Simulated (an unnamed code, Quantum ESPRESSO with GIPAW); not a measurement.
# 19F and 89Y NMR of YSF, calculated

The task is to compute the NMR parameters of YSF site by site.

Calculated with Quantum ESPRESSO with GIPAW 8.0dev (patched build); DFT, LDA, plane-wave PAW (pslibrary 1.0.0 recipes), scalar-relativistic, GIPAW; a patched development version of the program.

Report form: the programs' logs are mostly left out.

## 1. Set-up

Symmetry: P4/nmm, No. 129, tetragonal system. The conventional cell has a = 3.773 Å, b = 3.773 Å, c = 6.827 Å, α = 90.00°, β = 90.00°, γ = 90.00°. Nearest to Y lie 4 F at 2.43 Å and 5 S at 2.81 to 2.86 Å. Nearest to S lie 5 Y at 2.81 to 2.86 Å. Nearest to F lie 4 Y at 2.43 Å. Farther neighbours and most contacts between anions are not listed.

The cell is a computed entry of the Materials Project; it need not be the form that is stable at ambient conditions.

This structure had its atoms relaxed beforehand (DFT, LDA, plane-wave PAW (pslibrary 1.0.0 recipes), Quantum ESPRESSO with GIPAW), starting from the database entry, since shieldings follow bond lengths closely.

## 2. Ground state

The shielding is a linear response of the occupied states, which this run provides. It is converged far beyond what an energy needs, since the response uses the wavefunctions themselves. No empty states are asked for: the response is solved without them. The mesh has a spacing of 0.19 Å⁻¹ at most. The PAW files were made with ld1.x from the pslibrary 1.0.0 recipes, with GIPAW reconstruction switched on (the recipe of F slightly mended, as the packaged one fails to give a sound file).

The input, scf.in:

```
&control
  calculation = 'scf'
  prefix = 'x'
  outdir = './tmp/'
  pseudo_dir = './'
/
&system
  ibrav = 0
  nat = 6
  ntyp = 3
  ecutwfc = 55
  ecutrho = 330
  nbnd = 24
/
&electrons
  conv_thr = 1.0d-10
  mixing_beta = 0.7
  electron_maxstep = 100
/
ATOMIC_SPECIES
  Y 88.906 Y.lda-spn-kjpaw_psl.1.0.0-gipaw.UPF
  S 32.060 S.lda-n-kjpaw_psl.1.0.0-gipaw.UPF
  F 18.998 F.lda-n-kjpaw_psl.1.0.0-gipaw.UPF
CELL_PARAMETERS angstrom
  3.77298504 0.00000000 0.00000000
  0.00000000 3.77298504 0.00000000
  0.00000000 0.00000000 6.82666712
ATOMIC_POSITIONS crystal
  Y 0.50000000 0.00000000 0.77459387
  Y 0.00000000 0.50000000 0.22540613
  S 0.50000000 0.00000000 0.35528407
  S 0.00000000 0.50000000 0.64471593
  F 0.50000000 0.50000000 0.00000000
  F 0.00000000 0.00000000 -0.00000000
K_POINTS automatic
  9 9 5 0 0 0
```

Command:

```
$ mpirun -np 4 pw.x -nk 4 -in scf.in > scf.out
```

It converged in 13 cycles to an estimated accuracy of 6e-11 Ry, on 45 irreducible k-points.

## 3. GIPAW: job nmr

A uniform field breaks periodicity, so gipaw.x applies it as a wave of small q and takes the limit. It solves for the first-order states, builds the induced current and gets the field at each nucleus by Biot–Savart; the PAW spheres add what the smooth waves miss near the nuclei. pawproj makes the reconstruction use the PAW data sets' own projectors.

The input, nmr.in:

```
&inputgipaw
  job = 'nmr'
  prefix = 'x'
  tmp_dir = './tmp/'
  restart_mode = 'from_scratch'
  verbosity = 'low'
  q_gipaw = 0.01
  spline_ps = .true.
  conv_threshold = 1.0d-14
  use_nmr_macroscopic_shape = .false.
  pawproj(1) = .true.
  pawproj(2) = .true.
  pawproj(3) = .true.
/
```

Command:

```
$ mpirun -np 4 gipaw.x -in nmr.in > nmr.out
```

The f-sum rule is met to 0.0084 of 50.7 (0.02 %). Converged shieldings require that this miss be small, but a small miss does not prove them.

From the symmetric part of each tensor, with principal values σ11 ≤ σ22 ≤ σ33: σ_iso is their mean, the span is σ33 − σ11 and the skew 3(σ_iso − σ22)/span. (gipaw.x prints an anisotropy in another convention.)

| site | atom no. | atoms in cell | σ_iso (ppm) | span (ppm) | skew |
| --- | --- | --- | --- | --- | --- |
| Y | 1 | 2 | 2259.8 | 273.2 | -1.00 |
| S | 3 | 2 | 258.3 | 298.4 | -1.00 |
| F | 5 | 2 | 206.9 | 61.3 | 1.00 |

The macroscopic shape term is switched off. For a spherical sample the valence susceptibility of this run would add about 7 ppm to every site, a rough estimate, since the susceptibility converges slowly and lacks part of the PAW terms. Differences within the crystal don't depend on it, but shieldings of different compounds can't be compared to better than a few ppm without it.

An axis of order three or more runs through Y, S and F, so two principal values coincide and the skew is ±1. In this run the largest span is that of S (site symmetry 4mm), with principal values 59.4, 357.8 and 357.8 ppm.

How the isotropic values are made up (ppm). The core part is that of the free atom's core; bare is the current of the smooth valence states; the last two are what the PAW spheres add to the diamagnetic and the paramagnetic current:

| site | core | bare | reconstruction, dia | reconstruction, para |
| --- | --- | --- | --- | --- |
| Y | 3551.4 | 37.6 | -27.8 | -1301.4 |
| S | 977.5 | 6.5 | -5.1 | -720.6 |
| F | 304.9 | 73.5 | 43.8 | -215.3 |

## 4. Quadrupolar couplings

33S has a quadrupole moment, which couples to the field gradient and broadens the lines. The gradient is a property of the ground-state density and needs no response; it is taken from a second code that counts the whole PAW charge. C_Q = eQV_zz/h, with Q = -0.0694 barn for 33S.

This step: DFT, LDA, plane-wave PAW, default files (PAW set soft_2), scalar-relativistic, field gradients (unnamed code), on the same atoms.

The input, input.yaml:

```yaml
crystal:
  lattice:
    - [3.77298504, 0.0, 0.0]
    - [0.0, 3.77298504, 0.0]
    - [0.0, 0.0, 6.82666712]
  atoms:
    - { symbol: "Y", position: [0.5, 0.0, 0.7745938681] }
    - { symbol: "Y", position: [0.0, 0.5, 0.2254061319] }
    - { symbol: S, position: [0.5, 0.0, 0.355284068] }
    - { symbol: S, position: [0.0, 0.5, 0.644715932] }
    - { symbol: F, position: [0.5, 0.5, 0.0] }
    - { symbol: F, position: [0.0, 0.0, 0.0] }
kpoints:
  mp_grid: { grid: [9, 9, 5] }
scf:
  occupations: { method: fixed }
hamiltonian:
  xc: lda
output:
  forces: false
  stress: false
  efg: { quadrupole_moments_barn: { S: -0.0694 } }
```

Command:

```
$ dft run input.yaml --threads 4 --pin off --max-ram 8192MiB --backend cpu --events-out ev --progress --plain --runs-dir out
```

Elapsed: 1.9 s, on 4 threads; peak memory 0.44 GiB.

The same from gipaw.x, job efg, which warns that it leaves out the neighbours' augmentation charge. V_zz in 10²¹ V/m²:

| site | unnamed code | gipaw.x | η_Q, first | η_Q, second |
| --- | --- | --- | --- | --- |
| Y | 2.384 | 2.453 | 0.00 | 0.00 |
| S | -2.685 | -2.382 | 0.00 | 0.00 |
| F | 1.584 | 0.994 | 0.00 | 0.00 |

Among gradients over 0.05 the ratio is farthest from one on F, by 37 %; the first column is used below.

Among nuclei of half-integer spin the second-order effect is largest for 33S on S (spin 3/2, C_Q 4.51 MHz): at 9.4 T it moves the centre of gravity of the MAS line by -537 ppm from δ_iso, and by a quarter of that at twice the field, by δ_Q = −(3/40)(C_Q/ν0)²(1 + η²/3)[I(I+1) − 3/4]/[I²(2I−1)²] × 10⁶ ppm with ν0 = 30.8 MHz.

## 5. NMR parameters by site

Spectra are read against a reference compound, and shifts rise as shieldings fall. A slope other than one corrects for the functional's tendency to overstate or understate differences of shielding.

Shifts follow from reference lines fitted to measured solids with this functional and these files. 19F: δ = (80.7 − σ) / 1.256, zero at CFCl3, fitted to 11 measured values, from BaF2, BaLiF3, CdF2, InF3, KF, LiF, MgF2, NaF and YF3 and others, with a scatter of 8.1 ppm r.m.s. (CaF2 and ScF3 fall off this line, as semilocal functionals put their cations' empty d or f shells too low, and are left out), on σ without the shape term. Kinds of site that fitted badly were split off after the misses were seen, so the scatter is that of the points kept.

Covalently bonded atoms count as neighbours within 1.18 times the sum of their radii. Otherwise a cation's neighbours lie within 1.2 times its shortest bond (1.3 for large cations, each anion's radius taken off where they differ), and an anion's are the cations that count it.

| site | atom no. | atoms in cell | surroundings | bonds (Å) | δ_iso (ppm) | C_Q (MHz) | η_Q |
| --- | --- | --- | --- | --- | --- | --- | --- |
| Y | 1 | 2 | YF4S5 | 2.43 to 2.86 | - | - | - |
| S | 3 | 2 | bound to Y5 | 2.81 to 2.86 | - | 4.51 | 0.00 |
| F | 5 | 2 | bound to Y4 | 2.434 | -100.4 | - | - |

Simulated spectrum, 19F MAS at 60 kHz, 11.7 T (468.9 MHz), lines broadened by 2 ppm; rigid lattice, with dipolar and J couplings left out: a single narrow line at -100.4 ppm.

Simulated spectrum: 89Y MAS at 20 kHz, 23.5 T (49.2 MHz), lines broadened by 2.0 ppm; the axis counts ppm from the isotropic position of Y, as −Δσ; rigid lattice, with dipolar and J couplings left out. Lines over 1.5 % of the strongest (ppm: area): 0.0: 1.00.

## 6. Result

Each row names what was changed: the structure as given shows what the relaxation did; another cell volume at fixed fractional coordinates shows the pull of bond length; another mesh tests the sampling of the zone.

Changes of σ_iso (ppm) against the run above (LDA, cutoffs 55 and 330 Ry, mesh 9×9×5). A run is marked as doubtful where the f-sum miss passes 0.015 electrons, or that much for each three atoms in larger cells (with Tl, Pb, Hg, Bi or Sn a third of that, or a mesh spacing over 0.26 Å⁻¹), or where the susceptibility is unphysically large.

| run | f-sum miss | Y | S | F |
| --- | --- | --- | --- | --- |
| structure as given | 0.0084 | +2.7 | +0.5 | -1.1 |
| volume × 0.960 | 0.0091 | -5.4 | +16.9 | +3.4 |
| mesh 6×6×4 (marked) | 0.030 | +0.7 | +13.2 | -0.4 |

The largest move is +16.9 ppm, on S, from volume × 0.960.

## 7. Summary of results

```
19F shift                        : -100.4 ppm
89Y shielding without shape term : 2259.8 ppm
33S shielding without shape term : 258.3 ppm
33S size of C_Q                  : 4.51 MHz
```

What this shows: 19F has one site (bound to Y4), with isotropic shift -100.4 ppm. A finer mesh and a higher cutoff were not carried through on these files. The scalar-relativistic files are used with non-relativistic response operators, which weighs most on the heavy atoms' own shieldings. This build of gipaw.x prints that it is not audited and that its numbers are no references by themselves. It also reports spline_ps as false although the input sets it; why was not traced. Without spin-orbit coupling, gradients at and beside the heavy atoms are unsure.

[Logs are printed without paths, hosts, clocks, repeated set-up lines and the standing remarks that a program may print on its own settings, such as how far it seeks lower states.]

[Hosts, paths, dates, database ids (printed as entryN), source tags and the programs' standing remarks are cut or masked in the printed files.]

[Where no reference line passes its bar on scatter, no shift is given, so a measured shift of this compound may stand uncompared.]
